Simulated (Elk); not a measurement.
**BaMn2As2: spin-resolved bands and density of states**

Wanted: the exchange-split electronic structure of BaMn2As2.

Program: Elk 11.2.3 (patched build). Level of theory: PBE; all-electron APW+lo, Dirac cores, scalar-relativistic bands. Results are calculated unless marked as measured.

### Step 1. Starting point

The structure is tetragonal, space group I4/mmm (No. 139). The conventional cell has a = 4.264 Å, b = 4.264 Å, c = 13.381 Å, α = 90.00°, β = 90.00°, γ = 90.00°. Nearest to Ba lie 8 As at 3.54 Å. Nearest to Mn lie 4 As at 2.61 Å. Nearest to As lie 4 Mn at 2.61 Å and 4 Ba at 3.54 Å. Farther neighbours are not listed.

The cell comes from a database of computed structures and need not be the stable phase.

### Step 2. Ground-state run

Bands and densities of states are read from a converged potential, so the magnetic state comes first.

This is the lowest of the starts that converged (antiferro +-).

The last three numbers of an atom's line are a seed field in its sphere. It points against the wanted moment and shrinks by the factor reducebf each loop.

The input, elk.in:

```
tasks
  0

xctype
  20

rgkmax
  7.0

nempty
  8

swidth
  0.001837

reducebf
  0.5

epsengy
  1e-05

maxscl
  100

lmaxi
  3

spinpol
  .true.

sppath
  './'

avec
  -4.02859327759 4.02859327759 12.64318528189
  4.02859327759 -4.02859327759 12.64318528189
  4.02859327759 4.02859327759 -12.64318528189

atoms
  3
  'Ba.in'
  1
  0.0000000000 0.0000000000 0.0000000000   0.000000 0.000000 0.000000
  'Mn.in'
  2
  0.7500000000 0.2500000000 0.5000000000   0.000000 0.000000 -0.175000
  0.2500000000 0.7500000000 0.5000000000   0.000000 0.000000 0.175000
  'As.in'
  2
  0.6380767200 0.6380767200 0.0000000000   0.000000 0.000000 0.000000
  0.3619232800 0.3619232800 0.0000000000   0.000000 0.000000 0.000000

ngridk
  12 12 12
```

On the command line:

```
OMP_NUM_THREADS=4 elk
```

Numbers of over 12 decimals in the logs are rounded to 6 here.

Log:

```text
Warning(init1): few empty states an atom for a second variation :    8.000000000
 they are its basis, with spin, DFT+U, afieldc (12 by default), in Hartree-Fock and RDMFT; 30 and more for pressures
Warning(gndstate): core states of species 3 leak from the muffin-tin :   0.1427163957E-03

--- INFO.OUT ---
┌─────────────────────────┐
│ Elk code version 11.2.3 │
└─────────────────────────┘

All units are atomic (Hartree, Bohr, etc.)

┌─────────────────────────────────────────────────┐
│ Ground-state run starting from atomic densities │
└─────────────────────────────────────────────────┘

Lattice vectors :
  -4.028593278       4.028593278       12.64318528
   4.028593278      -4.028593278       12.64318528
   4.028593278       4.028593278      -12.64318528

Species : 1 (Ba)
 parameters loaded from : Ba.in
 name : barium
 nuclear charge    :   -56.00000000
 electronic charge :    56.00000000
 atomic mass :    250331.8071
 muffin-tin radius :    2.800000000
 number of radial points in muffin-tin :   1393
 inner part over the whole radius :   0.9950032293E-02
 number on inner part of muffin-tin    :    996
 approximate nuclear radius :   0.9171481901E-04
 number of mesh points to nuclear radius :    504
 atomic positions (lattice), magnetic fields (Cartesian) :
  1 :   0.00000000  0.00000000  0.00000000    0.00000000  0.00000000  0.00000000

Species : 2 (Mn)
 parameters loaded from : Mn.in
 name : manganese
 nuclear charge    :   -25.00000000
 electronic charge :    25.00000000
 atomic mass :    100145.9370
 muffin-tin radius :    2.400000000
 number of radial points in muffin-tin :    993
 inner part over the whole radius :   0.9953723401E-02
 number on inner part of muffin-tin    :    700
 approximate nuclear radius :   0.7074591925E-04
 number of mesh points to nuclear radius :    330
 atomic positions (lattice), magnetic fields (Cartesian) :
  1 :  -0.25000000  0.25000000  0.50000000    0.00000000  0.00000000 -0.17500000
  2 :   0.25000000 -0.25000000  0.50000000    0.00000000  0.00000000  0.17500000

Species : 3 (As)
 parameters loaded from : As.in
 name : arsenic
 nuclear charge    :   -33.00000000
 electronic charge :    33.00000000
 atomic mass :    136573.7220
 muffin-tin radius :    2.400000000
 number of radial points in muffin-tin :    993
 inner part over the whole radius :   0.9862024899E-02
 number on inner part of muffin-tin    :    702
 approximate nuclear radius :   0.7712558785E-04
 number of mesh points to nuclear radius :    341
 atomic positions (lattice), magnetic fields (Cartesian) :
  1 :  -0.36192328 -0.36192328  0.00000000    0.00000000  0.00000000  0.00000000
  2 :   0.36192328  0.36192328  0.00000000    0.00000000  0.00000000  0.00000000

Total number of atoms per unit cell :    5
Total muffin-tin volume :    323.5756657
 ratio of muffin-tin to unit cell volume :   0.3942325800

Spin treatment :
 spin-polarised
 global magnetic field (Cartesian) :    0.000000000       0.000000000       0.000000000
 collinear magnetisation in z-direction

Number of Bravais lattice symmetries :   16
Number of crystal symmetries         :   16
Crystal has inversion symmetry
Real symmetric eigensolver will be used

k-point grid :     12    12    12
k-point offset :    0.000000000       0.000000000       0.000000000
k-point set is reduced with full crystal symmetry group
Total number of k-points :      163

Muffin-tin radius times maximum |G+k| :    7.000000000
 using average radius
Maximum |G+k| for APW functions       :    2.822580645
Maximum (1/2)|G+k|²                   :    3.983480749
Maximum |G| for potential and density :    12.00000000
Constant for pseudocharge density :    8
 order of it for each species :   15  15  15
 order of it for pair densities of each species (exact exchange by exxq0 0: 15) :   12   9   9
Radial integration step length :    1

G-vector grid sizes :     54    54    54
Number of G-vectors :    24021

Maximum angular momentum used for
 APW functions            :    8
 outer part of muffin-tin :    6
 inner part of muffin-tin :    3

Number of empty states         :     40
Total number of valence states :    162
Total number of core states    :     92

Third-order local-orbitals added for an l without core states : T
Total number of local-orbitals :    104

Exchange-correlation functional :     20     0     0
 Perdew-Burke-Ernzerhof, Phys. Rev. Lett. 77, 3865 (1996)
 gradient requirement :    1
 generalised gradient approximation (GGA)

Smearing type :    3
 Fermi-Dirac
Smearing width :   0.1837000000E-02
Effective electronic temperature (K) :    580.0787206

Mixing type :    3
 Broyden mixing, J. Phys. A: Math. Gen. 17, L317 (1984)

Kohn-Sham potential initialised from atomic data

┌──────────────────────────────┐
│ Self-consistent loop started │
└──────────────────────────────┘

┌─────────────────┐
│ Loop number : 1 │
└─────────────────┘

Energies :
 Fermi                       :     0.98190884924120E-01
 sum of occupied eigenvalues :     -8987.6270635189
 electron kinetic            :      15659.048725486
 core electron kinetic       :      14792.584845515
 Coulomb                     :     -30168.098691440
 Coulomb potential           :     -24012.378633027
 nuclear-nuclear             :     -1626.0577025561
 electron-nuclear            :     -33105.146472257
 Hartree                     :      4563.1054833725
 Madelung                    :     -18161.909374927
 xc potential                :     -634.01078199050
 xc effective B-field        :    -0.351200
 external B-field            :      0.000000
 exchange                    :     -462.47980554895
 correlation                 :     -8.539411
 electron entropic           :    -0.30549032779138E-03
 total energy                :     -14980.069488040
 (external B-field energy excluded from total)

Density of states at Fermi energy :    21.04388207
 (states/Hartree/unit cell)

Estimated indirect band gap :   0.3998565591E-02
 from k-point 162 to k-point 43
Estimated direct band gap   :   0.9392868237E-02
 at k-point 158

Charges :
 core                        :    92.00000000
 valence                     :    80.00000000
 interstitial                :    7.747991921
 muffin-tins (core leakage)
  species : 1 (Ba)
   atom 1                    :    53.49334750     (  0.5092232328E-05)
  species : 2 (Mn)
   atom 1                    :    23.94403913     ( -0.2246773381E-06)
   atom 2                    :    23.94403913     ( -0.2246773381E-06)
  species : 3 (As)
   atom 1                    :    31.43529116     (  0.1446879229E-03)
   atom 2                    :    31.43529116     (  0.1446879229E-03)
 total in muffin-tins        :    164.2520081
 total calculated charge     :    171.9994874
 total charge                :    172.0000000
 error                       :   0.5126345404E-03

Moments :
 interstitial                :   0.8125118523E-18
 muffin-tins
  species : 1 (Ba)
   atom 1                    :   0.8381897969E-23
  species : 2 (Mn)
   atom 1                    :    3.082949015
   atom 2                    :   -3.082949015
  species : 3 (As)
   atom 1                    :  -0.4206469718E-21
   atom 2                    :   0.4206469718E-21
 total in muffin-tins        :    0.000000000
 total moment                :   0.8125118523E-18

[... earlier loops left out ...]

┌──────────────────┐
│ Loop number : 19 │
└──────────────────┘

Energies :
 Fermi                       :     0.232271
 sum of occupied eigenvalues :     -8969.3177062921
 electron kinetic            :      15658.015667607
 core electron kinetic       :      14791.965732709
 Coulomb                     :     -30166.179446973
 Coulomb potential           :     -24014.195690871
 nuclear-nuclear             :     -1626.0577025561
 electron-nuclear            :     -33099.217266248
 Hartree                     :      4559.0955218313
 Madelung                    :     -18159.081601537
 xc potential                :     -612.61386183368
 xc effective B-field        :    -0.523822
 external B-field            :      0.000000
 exchange                    :     -462.28145787732
 correlation                 :     -8.526413
 electron entropic           :    -0.29921537380221E-04
 total energy                :     -14978.971680501
 (external B-field energy excluded from total)

Density of states at Fermi energy :    1.651207524
 (states/Hartree/unit cell)

Estimated indirect band gap :   0.8804619283E-02
 from k-point 1 to k-point 158
Estimated direct band gap   :   0.1715366066E-01
 at k-point 158

Charges :
 core                        :    92.00000000
 valence                     :    80.00000000
 interstitial                :    8.014871549
 muffin-tins (core leakage)
  species : 1 (Ba)
   atom 1                    :    53.64750752     (  0.5031679883E-05)
  species : 2 (Mn)
   atom 1                    :    23.62876567     ( -0.2246776489E-06)
   atom 2                    :    23.62876567     ( -0.2246776489E-06)
  species : 3 (As)
   atom 1                    :    31.54004479     (  0.1427163957E-03)
   atom 2                    :    31.54004479     (  0.1427163957E-03)
 total in muffin-tins        :    163.9851285
 total calculated charge     :    171.9994945
 total charge                :    172.0000000
 error                       :   0.5054686783E-03

Moments :
 interstitial                :   0.1154252025E-16
 muffin-tins
  species : 1 (Ba)
   atom 1                    :   0.7819448923E-22
  species : 2 (Mn)
   atom 1                    :    3.748898763
   atom 2                    :   -3.748898763
  species : 3 (As)
   atom 1                    :  -0.4017137326E-20
   atom 2                    :   0.4017137326E-20
 total in muffin-tins        :    0.000000000
 total moment                :   0.1154252025E-16

┌──────────────────────────────┐
│ Self-consistent loop stopped │
└──────────────────────────────┘

Warning : core states of species 3 leak from the muffin-tin :   0.1427163957E-03

Wrote STATE.OUT
```

Wall time 18 min (4 threads of Arm Neoverse V2, shared host); peak memory 0.75 GiB.

Spin moment in the muffin-tin sphere by atom:

| atom | spin moment in the muffin-tin sphere (μB) |
| --- | --- |
| Ba1 | 0.00 |
| Mn2 | 3.75 |
| Mn3 | -3.75 |
| As4 | 0.00 |
| As5 | 0.00 |

This step gave:

* density of states at the Fermi level: 0.06068 states/eV/cell
* moment between the spheres: 0 μB
* magnetization: 0 μB
* final state: antiferromagnetic

### Step 3. Levels along a path and on the mesh

The potential is kept. Point names follow a standard table for this cell's lattice and can differ from other conventions. The density of states is interpolated from the levels on the mesh (so its value at the Fermi level can differ from the smeared one of the ground-state run), and the bands are solved anew along a path of special points.

Edit elk.in of step 2 so:

```diff
@@ -1,3 +1,7 @@
 tasks
-  0
+  10
+  20
+  15
+  33
+  73
 
@@ -45,4 +49,4 @@
   2
-  0.7500000000 0.2500000000 0.5000000000   0.000000 0.000000 -0.175000
-  0.2500000000 0.7500000000 0.5000000000   0.000000 0.000000 0.175000
+  0.7500000000 0.2500000000 0.5000000000   0.000000 0.000000 -0.000175
+  0.2500000000 0.7500000000 0.5000000000   0.000000 0.000000 0.000175
   'As.in'
@@ -54 +58,22 @@
   12 12 12
+
+wplot
+  300 60 1
+  -0.35000 0.25000
+
+plot1d
+  7 84
+  0.00000000 0.00000000 0.00000000
+  0.00000000 0.00000000 0.50000000
+  0.25000000 0.25000000 0.25000000
+  0.00000000 0.50000000 0.00000000
+  0.00000000 0.00000000 0.00000000
+  0.50000000 0.50000000 -0.50000000
+  0.27538247 0.72461753 -0.27538247
+
+plot3d
+  0 0 0
+  1 0 0
+  0 1 0
+  0 0 1
+  37 37 37
```

On the command line:

```
OMP_NUM_THREADS=4 elk
```

Log:

```text
┌─────────────────────────────────┐
│ Elk code version 11.2.3 started │
└─────────────────────────────────┘

Info(readinput): the functional depends on the density's gradient
 muffin-tin radial points multiplied by    2.00000
 (not where nrmtscf is given)

┌───────────────────┐
│ Current task : 10 │
└───────────────────┘

Info(writedos):
 Total density of states written to TDOS.OUT

 Partial density of states written to PDOS_Sss_Aaaaa.OUT
 for all species and atoms

 Spin-quantisation axis :    0.000000000       0.000000000       1.000000000

 Eigenvalues of a random matrix symmetrised with the site
 symmetries in the Yₗₘ basis written to ELMIREP.OUT for all
 species and atoms. Degenerate eigenvalues correspond to
 irreducible representations of each site symmetry group

 Interstitial density of states written to IDOS.OUT

 Fermi energy is at zero in plots

 DOS units are states/Hartree/unit cell

┌───────────────────┐
│ Current task : 20 │
└───────────────────┘

Info(bandstr):
 Band structure plot written to BAND.OUT

 Fermi energy is at zero in plot

 Vertex location lines written to BANDLINES.OUT

┌───────────────────┐
│ Current task : 15 │
└───────────────────┘

Warning(init1): few empty states an atom for a second variation :    8.000000000
 they are its basis, with spin, DFT+U, afieldc (12 by default), in Hartree-Fock and RDMFT; 30 and more for pressures

Info(writelsj):
 muffin-tin L, S and J expectation values written to LSJ.OUT

┌───────────────────┐
│ Current task : 33 │
└───────────────────┘

Info(rhoplot): 3D density plot written to RHO3D.OUT

┌───────────────────┐
│ Current task : 73 │
└───────────────────┘

Info(vecplot):
 3D magnetisation density written to MAG3D.OUT

┌──────────────────┐
│ Elk code stopped │
└──────────────────┘
```

Elapsed: 7.7 min, on 4 threads; peak memory 1 GiB.

The electronic bands at the labelled points (eV, zero at the Fermi level; # counts the bands kept):

| point | up #10 | up #11 | up #12 | up #13 | down #10 | down #11 | down #12 | down #13 |
| --- | --- | --- | --- | --- | --- | --- | --- | --- |
| Γ | -0.38 | -0.13 | 0.49 | 0.52 | -0.38 | -0.13 | 0.49 | 0.52 |
| 0.48 of the way | -1.30 | -0.30 | 0.46 | 0.89 | -1.30 | -0.30 | 0.46 | 0.89 |
| X | -1.85 | -1.46 | 0.17 | 0.61 | -1.85 | -1.46 | 0.17 | 0.61 |
| halfway | -1.77 | -1.52 | 0.26 | 0.57 | -1.77 | -1.52 | 0.26 | 0.57 |
| P | -1.74 | -1.58 | 0.39 | 0.47 | -1.74 | -1.58 | 0.39 | 0.47 |
| halfway | -1.71 | -0.96 | 0.57 | 0.64 | -1.71 | -0.96 | 0.57 | 0.64 |
| N | -0.95 | -0.79 | 0.55 | 0.91 | -0.95 | -0.80 | 0.55 | 0.91 |
| halfway | -0.64 | -0.45 | 0.69 | 0.82 | -0.64 | -0.45 | 0.69 | 0.82 |
| Γ | -0.38 | -0.13 | 0.49 | 0.52 | -0.38 | -0.13 | 0.49 | 0.52 |
| halfway | -0.37 | -0.37 | 0.12 | 0.84 | -0.37 | -0.37 | 0.12 | 0.84 |
| M | -0.36 | -0.36 | 0.22 | 0.25 | -0.36 | -0.36 | 0.22 | 0.25 |
| halfway | -1.00 | -0.47 | 0.66 | 0.82 | -1.00 | -0.47 | 0.66 | 0.82 |
| S | -0.85 | -0.81 | 0.64 | 0.91 | -0.85 | -0.81 | 0.64 | 0.91 |

The density of states has structure finer than the step of the table below, so its rows give means over 0.5 eV, whole bins alone (the curve runs from -9.52 to 6.75 eV). Peaks (eV: height): up = down -3.37: 7.39, -2.83: 4.53, 0.65: 4.99, 1.41: 4.55; Ba1 p up -4.41: 0.0265, -4.03: 0.0263, -3.43: 0.0493, 3.59: 0.0274; Ba1 p down -4.41: 0.0265, -4.03: 0.0263, -3.43: 0.0493, 3.59: 0.0274; Mn2 d up -3.43: 3.83, -3.05: 2.05, -2.78: 2.39, -2.45: 2.96; Mn2 d down 0.65: 3.01, 0.82: 2.18, 1.41: 2.73, 2.23: 0.858.

Table of density of states by energy, zero at the Fermi level; means over each step; values in states/eV/cell:

| energy (eV) | up = down | Ba1 p up | Ba1 p down | Mn2 d up | Mn2 d down | As4 p up | As4 p down |
| --- | --- | --- | --- | --- | --- | --- | --- |
| -5.5 | 0 | 0 | 0 | 0 | 0 | 0 | 0 |
| -5.0 | 0.00614 | 1.2e-5 | 1.2e-5 | 6.2e-4 | 1.7e-4 | 7.5e-4 | 7.4e-4 |
| -4.5 | 1.97 | 0.0150 | 0.0150 | 0.227 | 0.0448 | 0.238 | 0.238 |
| -4.0 | 1.81 | 0.0172 | 0.0172 | 0.384 | 0.0362 | 0.211 | 0.211 |
| -3.5 | 3.83 | 0.0263 | 0.0263 | 1.89 | 0.0600 | 0.369 | 0.369 |
| -3.0 | 3.41 | 0.0190 | 0.0190 | 1.72 | 0.0822 | 0.274 | 0.274 |
| -2.5 | 2.88 | 0.0109 | 0.0109 | 1.75 | 0.0725 | 0.162 | 0.162 |
| -2.0 | 2.76 | 0.0153 | 0.0153 | 1.03 | 0.235 | 0.261 | 0.262 |
| -1.5 | 1.99 | 0.0121 | 0.0121 | 0.710 | 0.238 | 0.184 | 0.184 |
| -1.0 | 2.06 | 0.00865 | 0.00865 | 0.577 | 0.301 | 0.216 | 0.216 |
| -0.5 | 1.23 | 0.00425 | 0.00425 | 0.327 | 0.255 | 0.136 | 0.136 |
| 0.0 | 0.0888 | 1.9e-4 | 1.9e-4 | 0.0175 | 0.0335 | 0.00549 | 0.00549 |
| 0.5 | 2.54 | 0.00839 | 0.00840 | 0.101 | 1.50 | 0.0360 | 0.0360 |
| 1.0 | 3.20 | 0.0100 | 0.0100 | 0.138 | 1.94 | 0.0512 | 0.0512 |
| 1.5 | 3.28 | 0.0112 | 0.0112 | 0.138 | 1.96 | 0.0880 | 0.0880 |
| 2.0 | 1.49 | 0.00332 | 0.00332 | 0.0397 | 0.686 | 0.0795 | 0.0795 |
| 2.5 | 1.58 | 0.00788 | 0.00788 | 0.0511 | 0.400 | 0.0597 | 0.0597 |
| 3.0 | 1.68 | 0.00928 | 0.00928 | 0.0428 | 0.244 | 0.0415 | 0.0415 |
| 3.5 | 2.54 | 0.0210 | 0.0210 | 0.0544 | 0.293 | 0.0609 | 0.0609 |
| 4.0 | 2.09 | 0.0176 | 0.0176 | 0.0426 | 0.185 | 0.0697 | 0.0697 |
| 4.5 | 2.52 | 0.0154 | 0.0154 | 0.0474 | 0.160 | 0.116 | 0.116 |
| 5.0 | 1.39 | 0.0162 | 0.0162 | 0.0269 | 0.0796 | 0.0712 | 0.0712 |
| 5.5 | 1.54 | 0.0168 | 0.0168 | 0.0356 | 0.105 | 0.0945 | 0.0945 |
| 6.0 | 1.89 | 0.0202 | 0.0202 | 0.0379 | 0.0930 | 0.111 | 0.111 |

### Step 4. Outcome

- state: antiferromagnetic
- largest moment: 3.75 μB

In words: Right at the Fermi level (the table gives means over its steps) the density of states is 0 states/eV a cell for spin up and 0 for spin down: a gap in both channels. Within the window shown, the centres of the Mn2 d states of the two spins lie 3.4 eV apart, a rough measure of the splitting of the spins. The state is the lowest of the starts that converged. These are Kohn–Sham levels without spin–orbit coupling.

[Logs and program files are shortened in this print: banners, set-up blocks, solver, clock and traceback lines can be left out without a mark of their own.]

[Logs are printed without paths, hosts, clocks, repeated set-up lines and the standing remarks that a program may print on its own settings, such as how far it seeks lower states.]

[Hosts, paths, dates, database ids (printed as entryN), source tags and the programs' standing remarks are cut or masked in the printed files.]

[Where a cell is said to come from a database of computed structures, the database is the Materials Project.]
